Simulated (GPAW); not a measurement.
# A resonance of the O K edge of Ag2PdO2 (Immm) against bond length

The cell was scaled uniformly, with the atoms at fixed fractional places, and the O K spectrum of atom 4 (2 Pd at 2.03 Å and 2 Ag at 2.28 Å (4-fold, site symmetry mm2) at V × 1) was computed each time (GPAW, LDA, excited-electron core hole (neutral cell), 10-atom cell with 5.5 Å between holes, 5×4×5 k points, dipole transitions, Gaussian full width 0.9 eV up to 4 eV, rising linearly to 3.5 eV at 25 eV). One of the maxima over 12 eV that can be followed through the series is drawn at random; its energy counts from each run's own zero, the lowest empty level, and is refined by a parabola through three grid points.

| volume | nearest distance R (Å) | maximum (eV) |
| --- | --- | --- |
| V × 0.94 | 1.986 | ? |
| V × 1 | 2.027 | 14.01 |
| V × 1.06 | 2.067 | 13.59 |
| V × 1.09 | 2.086 | 13.38 |

Question: A scattering resonance should follow E = a + b/R². Fit this to the given rows and predict the maximum at V × 0.94.

With x = 1/R²: 0.24338, 0.23406 and 0.22981 Å⁻², mean 0.23575; the mean of E is 13.660 eV. Σ(x − x̄)(E − Ē) = 0.004452 and Σ(x − x̄)² = 9.636e-05, so b = 46.2 eV Å² and a = 13.660 − 46.2 × 0.23575 = 2.77 eV. The line passes the given rows within 0.01 eV. At R = 1.986 Å, x = 0.25354 and E = 14.48 eV. The run gives 14.44 eV: the extrapolation misses by +0.04 eV, against a total move of 1.06 eV over the series. The offset a shouldn't be read as the rule's energy origin: the zero itself moves with volume. Over so small a range of R any smooth trend fits this form. The unit cell's mesh shows no gap over 0.35 eV. That is right for a metallic compound; for a small-gap or correlated insulator it would be the fault of the functional or of the assumed magnetic order, and the hole would be screened too well. The holes are only 5.5 Å apart, so the shape is probably not converged with cell size; no larger cell was run here.

Measured cost of this study's runs, whether or not they are used above (GPAW, LDA, Ag2PdO2, cutoff 500 eV), all on 2 MPI ranks of Arm Neoverse V2, shared host:

| run | atoms | k-mesh | spectrum's k-mesh | empty bands | core hole | wall time |
| --- | --- | --- | --- | --- | --- | --- |
| SCF | 5 | 8×8×8 | – | – | – | 1.9 min |
| core-level spectrum | 10 | 4×3×4 | 5×4×5 | 94 | XCH | 6.8 min |
| core-level spectrum | 10 | 4×4×4 | 5×4×5 | 89 | XCH | 6.4 min |
| core-level spectrum | 10 | 4×3×4 | 5×4×5 | 98 | XCH | 6.9 min |
| core-level spectrum | 10 | 4×3×4 | 5×4×5 | 101 | XCH | 7.2 min |

[Hosts, paths, dates, database ids (printed as entryN), source tags and the programs' standing remarks are cut or masked in the printed files.]

[Lists of maxima count a maximum above −3 eV only where it reaches 4 % of the highest in the window and stands out from its surroundings by 2 % of it (1.5 % where it reaches 55 %); shoulders and weaker maxima are passed over, and of the rest the first, up to two pre-edge ones and the few strongest are named.]
